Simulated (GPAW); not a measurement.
Planning a run of GPAW 26.7.0 on PbSe (Clausthalite). The input:

```python
import json
import numpy as np
from gpaw.mpi import world
from gpaw.response.g0w0 import G0W0

gw = G0W0('full.gpw',
    filename='gw',
    kpts=[0, 7],
    bands=(8, 12),
    ecut=180,
    nbands=314,
    integrate_gamma='WS',
    frequencies={'type': 'nonlinear', 'domega0': 0.1, 'omega2': 15.0},
    eta=0.1,
    nblocksmax=True)
gw.calculate()
res = {mode: {k: v for k, v in r.items() if k != 'sigma_eskwn'}
       for mode, r in gw.all_results.items()}

if world.rank == 0:
    with open('result.json', 'w') as f:
        json.dump(res, f, default=lambda x: x.tolist())
```

```sh
mpirun -n 4 gpaw python run.py
```

The stored states that it reads are on a 4×4×4 mesh. It takes space group Fm-3m (No. 225, cubic). Conventional cell: a = 6.121 Å, b = 6.121 Å, c = 6.121 Å, α = 90.00°, β = 90.00°, γ = 90.00°. Nearest to Pb lie 6 Se at 3.06 Å. Se has 6 Pb at 3.06 Å nearest. Farther neighbours and most contacts between anions are not listed.

Q: Estimate wall time and host memory on 4 MPI ranks of Arm Neoverse V1, shared host.

It took 7 min; on shared hardware allow 3.5 min to 14 min. Peak host memory was 3.7 GiB.

The screening grows as filled bands × empty bands × pairs of k points, times the square of the screening basis for the matrix.

[Paths, hosts, dates, memory and timing lines, banners, echoed tables and standing remarks are left out of the program output.]

[Logs are printed without paths, hosts, clocks, repeated set-up lines and the standing remarks that a program may print on its own settings, such as how far it seeks lower states.]

[Runs of the session that timed out or met a known fault of the program may be left out.]

[Hosts, paths, dates, database ids (printed as entryN), source tags and the programs' standing remarks are cut or masked in the printed files.]
